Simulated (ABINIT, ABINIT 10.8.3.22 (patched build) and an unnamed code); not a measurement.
## Excitons of CsH (Fm-3m): kernels and approximations

Aim: the absorption spectrum of CsH (Fm-3m) with electron-hole interaction, and what each part of the kernel does.

Calculated with ABINIT 10.8.3.22 (patched build) and the unnamed code; LDA and many-body steps on it, plane waves.

The database entry behind the starting cell differs from later determinations by our own check (0.1 to 0.3 % short, probably kX units), so it need not match the best structure at ambient conditions.

## (1) Set-up

The structure is cubic, space group Fm-3m (No. 225). The conventional cell has a = 6.376 Å, b = 6.376 Å, c = 6.376 Å, α = 90.00°, β = 90.00°, γ = 90.00°. Cs has 6 H at 3.19 Å nearest. Nearest to H lie 6 Cs at 3.19 Å. Farther neighbours are not listed.

As a file:

```cif
data_structure
_symmetry_space_group_name_H-M 'P 1'
_symmetry_Int_Tables_number 1
_cell_length_a 4.5085
_cell_length_b 4.5085
_cell_length_c 4.5085
_cell_angle_alpha 60.000
_cell_angle_beta 60.000
_cell_angle_gamma 60.000
_cell_volume 64.80
loop_
_atom_site_label
_atom_site_type_symbol
_atom_site_fract_x
_atom_site_fract_y
_atom_site_fract_z
_atom_site_occupancy
Cs1 Cs 0.00000 0.00000 0.00000 1
H2 H 0.50000 0.50000 0.50000 1
```

The cell and positions come from the Crystallography Open Database and are kept as given unless a step says otherwise. Spin-orbit coupling is left out unless a step names it.

## (2) Empty states on the mesh, 4×4×4 mesh, 40 bands

This step: ABINIT 10.8.3.22 (patched build); DFT, LDA, plane waves, norm-conserving pseudopotentials.

The sums over transitions need many empty states on a uniform mesh; this step solves for them.

The input, run.abi:

```
acell 3*1.0 Angstrom
rprim 
  -0.000000000000 3.188000000000 3.188000000000
  3.188000000000 -0.000000000000 3.188000000000
  3.188000000000 3.188000000000 -0.000000000000
ntypat 2
znucl 55 1
natom 2
typat 1 2
xred 
  0.000000000000 0.000000000000 0.000000000000
  0.500000000000 0.500000000000 0.500000000000
pp_dirpath "pseudos"
pseudos "Cs.upf, H.upf"
ecut 31
ngkpt 4 4 4
nshiftk 1
shiftk 0 0 0
kptopt 1
chksymbreak 0
iscf -2
irdden 1
istwfk *1
nband 40
nbdbuf 4
tolwfr 1e-09
nstep 60
prtvol 0
indata_prefix "in"
outdata_prefix "out"
tmpdata_prefix "tmp"
```

Command:

```bash
$ abinit run.abi > log
```

Numbers of over 12 decimals in the logs are rounded to 6 here.

The log of the run:

```text
.Version 10.8.3.22 of ABINIT. v10.8.2 released Aug 2026.

 Symmetries : space group Fm -3 m (#225); Bravais cF (face-center cubic)
[... echo of the input left out ...]
== DATASET  1 ==================================================================
-   mpi_nproc: 1, omp_nthreads: -1 (-1 if OMP is not activated)

--- !DatasetInfo
iteration_state: {dtset: 1, }
dimensions: {natom: 2, nkpt: 8, mband: 40, nsppol: 1, nspinor: 1, nspden: 1, mpw: 3647, }
cutoff_energies: {ecut:  31.0, pawecutdg:  -1.0, }
[...]
0.77389    0.79049    0.79049    0.79049    0.87067    0.87067    0.87419    1.07738
   1.07738    1.07738    1.15030    1.15030    1.16195    1.19516    1.19516    1.19516
 prteigrs : prtvol=0 or 1, do not print more k-points.

== END DATASET(S) ==============================================================
================================================================================

 -outvars: echo values of variables after computation  --------
            nband          40
             nkpt           8
          spgroup         225
 [... the other variables as echoed above ...]

 Calculation completed.
```

The job ended after 20 s (1 MPI rank of Arm Neoverse V2, shared host; peak memory 0.08 GiB).

This step gave:

- gap: 1.956 eV
- k of the valence top: 0.5, 0, 0
- k of the conduction bottom: 0.5, 0, 0
- least direct gap: 1.956 eV
- k points computed: 8
- lowest point of the top converged band, above the valence top: 25.21 eV

On this mesh the gap is 1.956 eV.

The density comes from a self-consistent run that is not shown.

## (3) Screening, 4×4×4 mesh, 36 bands, screening to 98 eV

The RPA dielectric matrix is built and inverted for each q.

This step: RPA screening on LDA, plane waves, norm-conserving pseudopotentials.

Edit run.abi of step 2 so:

```diff
@@ -20,10 +20,11 @@
 chksymbreak 0
-iscf -2
-irdden 1
 istwfk *1
-nband 40
-nbdbuf 4
-tolwfr 1e-09
-nstep 60
-prtvol 0
+occopt 1
+irdwfk 1
+optdriver 3
+nband 36
+ecuteps 3.6
+inclvkb 2
+awtr 1
+symchi 1
 indata_prefix "in"
```

Command:

```bash
$ abinit run.abi > log
```

The log of the run:

```text
.Version 10.8.3.22 of ABINIT. v10.8.2 released Aug 2026.

 Symmetries : space group Fm -3 m (#225); Bravais cF (face-center cubic)
[... echo of the input left out ...]
== DATASET  1 ==================================================================
-   mpi_nproc: 1, omp_nthreads: -1 (-1 if OMP is not activated)

--- !DatasetInfo
iteration_state: {dtset: 1, }
dimensions: {natom: 2, nkpt: 8, mband: 36, nsppol: 1, nspinor: 1, nspden: 1, mpw: 3647, }
cutoff_energies: {ecut:  31.0, pawecutdg:  -1.0, }
[...]
--------------------------------------------------------------------------------
[... chi0 elements left out ...]
 For q-point:  0.000010 0.000020 0.000030
  dielectric constant =   3.2406
  dielectric constant without local fields =   3.7552

  Average fulfillment of the sum rule on Im[epsilon] for q-point    1 :     60.83  [%]
[... wings left out ...]
  q-point number  2        q = ( 0.250000, 0.000000, 0.000000) [r.l.u.]
--------------------------------------------------------------------------------
[... chi0 elements left out ...]
  Average fulfillment of the sum rule on Im[epsilon] for q-point    2 :     89.45  [%]

 [... 6 further q-points ...]
```

Wall time 11 s (1 MPI rank); peak memory 0.22 GiB.

Numbers from this step:

```yaml
eps_infinity_with_local_fields_on_this_mesh_along_the_program_s_q_direction: 3.241
the_same_without_local_fields: 3.755
plasma_frequency: 14.59 eV
plane_waves_in_the_screening_matrix: 137
```

Local fields lower ε∞ by 14 %.

## (4) Self-energy, 4×4×4 mesh, 36 bands, screening to 98 eV

The self-energy is evaluated for the states that the input lists, and the levels follow from it, in one-shot runs by the linearised quasiparticle equation.

This step: G0W0 on LDA, plane waves, norm-conserving pseudopotentials.

Edit run.abi of step 3 so:

```diff
@@ -23,8 +23,17 @@
 irdwfk 1
-optdriver 3
+optdriver 4
 nband 36
+gwcalctyp 0
+ecutsigx 31
+symsigma 1
+nkptgw 2
+kptgw 
+  0.5000000000 0.0000000000 0.0000000000
+  0.0000000000 0.0000000000 0.0000000000
+bdgw 
+  3 8
+  2 8
 ecuteps 3.6
-inclvkb 2
-awtr 1
-symchi 1
+irdscr 1
+ppmodel 1
 indata_prefix "in"
```

Command:

```bash
$ abinit run.abi > log
```

The log of the run:

```text
.Version 10.8.3.22 of ABINIT. v10.8.2 released Aug 2026.

 Symmetries : space group Fm -3 m (#225); Bravais cF (face-center cubic)
[... echo of the input left out ...]
== DATASET  1 ==================================================================
-   mpi_nproc: 1, omp_nthreads: -1 (-1 if OMP is not activated)

--- !DatasetInfo
iteration_state: {dtset: 1, }
dimensions: {natom: 2, nkpt: 8, mband: 36, nsppol: 1, nspinor: 1, nspden: 1, mpw: 3647, }
cutoff_energies: {ecut:  31.0, pawecutdg:  -1.0, }
[...]
Band     E0 <VxcDFT>   SigX SigC(E0)      Z dSigC/dE  Sig(E)    E-E0       E
[...]
7   6.764  -8.085  -3.323  -3.076   0.820  -0.219  -6.703   1.382   8.146
        8   6.764  -8.085  -3.323  -3.076   0.820  -0.219  -6.703   1.382   8.146

== END DATASET(S) ==============================================================
================================================================================

 -outvars: echo values of variables after computation  --------
           etotal      0.0000000000E+00
            nband          36
             nkpt           8
          spgroup         225
 [... the other variables as echoed above ...]

 Calculation completed.
```

Run time: 6.8 s. Hardware: 1 MPI rank; peak memory 0.23 GiB.

Numbers from this step:

* G0W0 gap on the points computed: 3.983 eV
* starting gap on the mesh: 1.956 eV
* k of the valence top: 0.5, 0, 0
* k of the conduction bottom: 0.5, 0, 0
* least direct G0W0 gap on the computed points: 3.983 eV

The gap on the mesh goes from 1.96 eV to 3.98 eV, a correction of +2.03 eV.

The gap opens by 2.027 eV; the next steps shift the empty bands rigidly by 2.027 eV.

## (5) Excitons

Light makes an electron and a hole together. The Bethe-Salpeter equation adds their screened attraction and their exchange, in a window of bands around the gap.

This step: Bethe-Salpeter equation on LDA with a scissors shift, plane waves, norm-conserving pseudopotentials.

Edit run.abi of step 4 so:

```diff
@@ -23,17 +23,17 @@
 irdwfk 1
-optdriver 4
-nband 36
-gwcalctyp 0
-ecutsigx 31
-symsigma 1
-nkptgw 2
-kptgw 
-  0.5000000000 0.0000000000 0.0000000000
-  0.0000000000 0.0000000000 0.0000000000
-bdgw 
-  3 8
-  2 8
+optdriver 99
+bs_calctype 1
+mbpt_sciss 2.027 eV
+bs_loband 4
+nband 11
+bs_exchange_term 1
+bs_coulomb_term 11
+bs_coupling 0
+bs_algorithm 1
+bs_freq_mesh 0 10 0.1 eV
+zcut 0.15 eV
 ecuteps 3.6
+ecutwfn 15.5
+inclvkb 2
 irdscr 1
-ppmodel 1
 indata_prefix "in"
```

Command:

```bash
$ abinit run.abi > log
```

The log of the run:

```text
.Version 10.8.3.22 of ABINIT. v10.8.2 released Aug 2026.

 Symmetries : space group Fm -3 m (#225); Bravais cF (face-center cubic)
[... echo of the input left out ...]
== DATASET  1 ==================================================================
-   mpi_nproc: 1, omp_nthreads: -1 (-1 if OMP is not activated)

--- !DatasetInfo
iteration_state: {dtset: 1, }
dimensions: {natom: 2, nkpt: 8, mband: 11, nsppol: 1, nspinor: 1, nspden: 1, mpw: 1287, }
cutoff_energies: {ecut:  15.5, pawecutdg:  -1.0, }
electrons: {nelect:   1.00000000E+01, charge:   0.00000000E+00, occopt:   1.00000000E+00, tsmear:   1.00000000E-02, }

 Exciton: Calculation of dielectric properties by solving the Bethe-Salpeter equation
 in frequency domain and reciprocal space on a transitions basis set.
 Based on a program developed by L. Reining, V. Olevano, F. Sottile,
 S. Albrecht, and G. Onida. Incorporated in ABINIT by M. Giantomassi.

.Using double precision arithmetic ; gwpc =  8

[... cell and pseudopotentials left out ...]
--------------------------------------------------------------------------------

 ==== K-mesh for the wavefunctions ====
 Number of points in the irreducible wedge :     8
[... list of points left out ...]
 Together with 48 symmetry operations and time-reversal symmetry
 yields    64 points in the full Brillouin Zone.

 ==== Q-mesh for the screening function ====
 Number of points in the irreducible wedge :     8
[... list of points left out ...]
 Together with 48 symmetry operations and time-reversal symmetry
 yields    64 points in the full Brillouin Zone.

 vcoul_init : cutoff-mode = AUXILIARY_FUNCTION
 q-points for optical limit:   1
     1)      0.000010    0.000020    0.000030
 setmesh: FFT mesh size selected  =    24x   24x   24
          total number of points  =        13824

 ==== Fundamental parameters for the solution of the Bethe-Salpeter equation: ====
 Algorithm: Direct diagonalization.
 Dimension of the v, W matrices,  npweps  = 137
 Cutoff for the wavefunctions,    npwwfn  = 1243
 Number of k-points in the IBZ,   nkibz   = 8
 Highest empty band included,     nband   = 11
 === Spin UP ===
 Number of resonant transitions          768
 Lowest occupied state                   4
 Highest occupied state                  5
 Lowest unoccupied state                 6
 Highest unoccupied state                11
 Minimum frequency [eV]           Emin    =   0.00
 Maximum frequency [eV]           Emax    =  10.00
 Frequency step [eV]              dE      =   0.10
 Lorentzian broadening [eV]       eta     =   0.15
 RPA L0 with KS energies and KS wavefunctions
 Scissors operator energy [eV] =          2.03
 Local fields effects (v term) included
 Excitonic effects (W term) included
 Full W_GG' included
 W is read from an external SCR file
 Resonant-only calculation (Hermitian case)

 Calculating epsilon_Macro(q-->0,w), along the following directions:
 q = (  1.107151  0.000000  0.000000) [r.l.u.]
 q = (  0.000000  1.107151  0.000000) [r.l.u.]
 q = (  0.000000  0.000000  1.107151) [r.l.u.]
 q = (  0.000000  0.958821  0.958821) [r.l.u.]
 q = (  0.958821  0.000000  0.958821) [r.l.u.]
 q = (  0.958821  0.958821  0.000000) [r.l.u.]
 Number of electrons calculated from density =    9.9998; Expected =   10.0000
 average of density, n =  0.022867
 r_s =    2.1856
 omega_plasma =   14.5868 [eV]

. Writing resonant excitonic Hamiltonian on file out_BSR; file size=   0.00 [Gb].
 Direct diagonalization of the resonant excitonic Hamiltonian, Matrix size= 768
. Using LAPACK sequential version.
 Excitonic eigenvalues in eV up to n=   32
   3.19020   3.19109   3.20608   3.24034   4.51778   4.52338   4.55885   4.66305
   4.68258   4.68675   4.69569   4.70239   4.70442   4.70637   4.70743   4.71245
   4.79971   4.83499   4.86618   4.91654   4.92098   4.92417   4.93165   4.94323
   4.94532   4.95194   4.95533   4.96222   4.96805   4.97011   4.97228   4.97619

 First excitonic eigenvalue=    3.19 [eV]
 Last  excitonic eigenvalue=   18.15 [eV]

 GW  direct gap       3.98  0.00 [eV]
 EXC direct gap       3.19  0.00 [eV]
 EXC binding energy   0.79  0.00 [eV]

 Excitonic eigenvalues up to the GW energy gap [eV]
  1 (  3.19  0.00)
  2 (  3.19  0.00)
  3 (  3.21  0.00)
  4 (  3.24  0.00)

 Macroscopic dielectric function:
 omega [eV] <KS_RPA_nlf>  <GW_RPA_nlf>  <BSE>
   0.0000   3.1961   0.0000   2.5020   0.0000   2.8060   0.0000
   0.1000   3.1980   0.0056   2.5024   0.0011   2.8067   0.0022
   0.2000   3.2035   0.0114   2.5035   0.0022   2.8089   0.0044
   0.3000   3.2129   0.0174   2.5053   0.0033   2.8126   0.0067
   0.4000   3.2264   0.0238   2.5079   0.0045   2.8178   0.0090
   0.5000   3.2442   0.0308   2.5113   0.0056   2.8245   0.0114
   0.6000   3.2668   0.0387   2.5154   0.0068   2.8329   0.0139
   0.7000   3.2949   0.0477   2.5203   0.0080   2.8429   0.0165
   0.8000   3.3291   0.0582   2.5261   0.0093   2.8547   0.0192
   0.9000   3.3707   0.0710   2.5327   0.0106   2.8684   0.0221

 Writing KS-RPA macroscopic dielectric function without local fields to file: out_RPA_NLF_MDF
 Writing GW-RPA macroscopic dielectric function without local fields to file: out_GW_NLF_MDF
 Writing EXC Macroscopic dielectric function to file: out_EXC_MDF

== END DATASET(S) ==============================================================
================================================================================

 -outvars: echo values of variables after computation  --------
           etotal      0.0000000000E+00
            nband          11
             nkpt           8
          spgroup         225
 [... the other variables as echoed above ...]

 Calculation completed.
```

Run time: 47 s. Hardware: 1 MPI rank; peak memory 0.09 GiB.

Numbers from this step:

- direct gap of the transition levels: 3.983 eV
- transitions in the window: 768
- first strong exciton (over a fiftieth of the strongest listed): 3.190 eV
- lowest state: 3.190 eV
- binding of the lowest state below the direct gap: 0.7928 eV
- Coulomb term of one mesh cell: 0.7855 eV

The binding is 1.0 times the screened Coulomb term of one mesh cell (0.79 eV), so it is not shown settled.

The lowest state lies at 3.190 eV, 0.793 eV under the direct gap.

Lines within 3 meV are set at the lowest of them, and the highest group, which the list may cut short, is left out. Lines of the exciton spectrum (strongest = 100):

```
position (eV)  lines merged  oscillator strength, relative
        3.190             2                            100
        3.206             1                            0.2
        3.240             1                             32
        4.518             1                             51
        4.523             1                             56
        4.559             1                             55
        4.663             1                            2.4
        4.683             1                            0.2
        4.687             1                            0.5
        4.696             1                             20
        4.702             4                            0.2
```

Mean over the three Cartesian directions of q; broadening 0.15 eV; transition window only. Limits: finite bands, cutoff and mesh; no spin-orbit coupling; exciton not shown settled in the k mesh. The ε₂ by photon energy; read off at these points:

```
photon energy (eV)      BSE  no electron-hole interaction  Kohn-Sham, no shift
              0.00        0                             0                    0
              0.30  0.00657                        0.0033               0.0174
              0.50   0.0112                        0.0056               0.0308
              0.80   0.0189                        0.0093               0.0582
              1.10   0.0282                        0.0134                0.107
              1.40   0.0404                        0.0182                0.231
              1.60   0.0512                        0.0219                0.482
              1.90   0.0749                        0.0289                 2.62
              2.20    0.117                        0.0382                0.898
              2.40    0.169                        0.0467                0.433
              2.70    0.367                        0.0655                0.356
              3.00     1.43                        0.0993                0.633
              3.20     3.82                         0.142                 1.48
              3.50    0.930                         0.306                 4.19
              3.80    0.495                          1.23                 1.62
              4.10    0.738                          1.91                0.729
              4.30     1.66                         0.652                0.961
              4.50     4.92                         0.388                 2.10
              4.60     4.75                         0.356                 2.71
              4.90     2.02                         0.461                 3.24
              5.10     1.16                         0.826                 3.01
              5.40    0.861                          4.04                 1.77
              5.70     2.44                          2.70                 5.34
              5.80     3.47                          1.85                 3.74
              5.90     3.15                          1.17                 2.39
              6.20     2.95                         0.754                 2.64
              6.50     2.16                          1.86                 1.43
              6.80     3.59                          2.84                0.843
              6.90     4.33                          3.31                0.900
              7.00     3.79                          2.96                 1.25
              7.30     1.30                          1.84                 1.44
              7.60     1.71                          3.53                 1.10
              7.80     1.29                          4.28                0.516
              8.10    0.786                          2.13                0.492
              8.40     1.91                          1.83                0.474
              8.50     1.91                          1.46                0.373
              8.60     1.27                          1.36                0.360
              8.90    0.726                         0.863                0.937
              9.20    0.331                          2.26                 1.25
              9.50    0.598                          1.17                0.462
              9.70    0.389                         0.814                0.332
             10.00    0.451                         0.444                0.481
```

[end of part 1 of 3]

[Paths, hosts, dates, memory and timing lines, banners, echoed tables and standing remarks are left out of the program output.]

[Logs are printed without paths, hosts, clocks, repeated set-up lines and the standing remarks that a program may print on its own settings, such as how far it seeks lower states.]

[Runs of the session that timed out or met a known fault of the program may be left out.]

[Hosts, paths, dates, database ids (printed as entryN), source tags and the programs' standing remarks are cut or masked in the printed files.]

[G0W0 gaps are taken among the corrected bands and points alone; a level outside them can change the order at an edge.]

[Where the unnamed code stands beside ABINIT at settings called matched, ABINIT's density can come from a denser mesh and the files from another edition; pairs whose starting gaps differed by over 0.03 eV were left out, so agreement reads better than it is.]
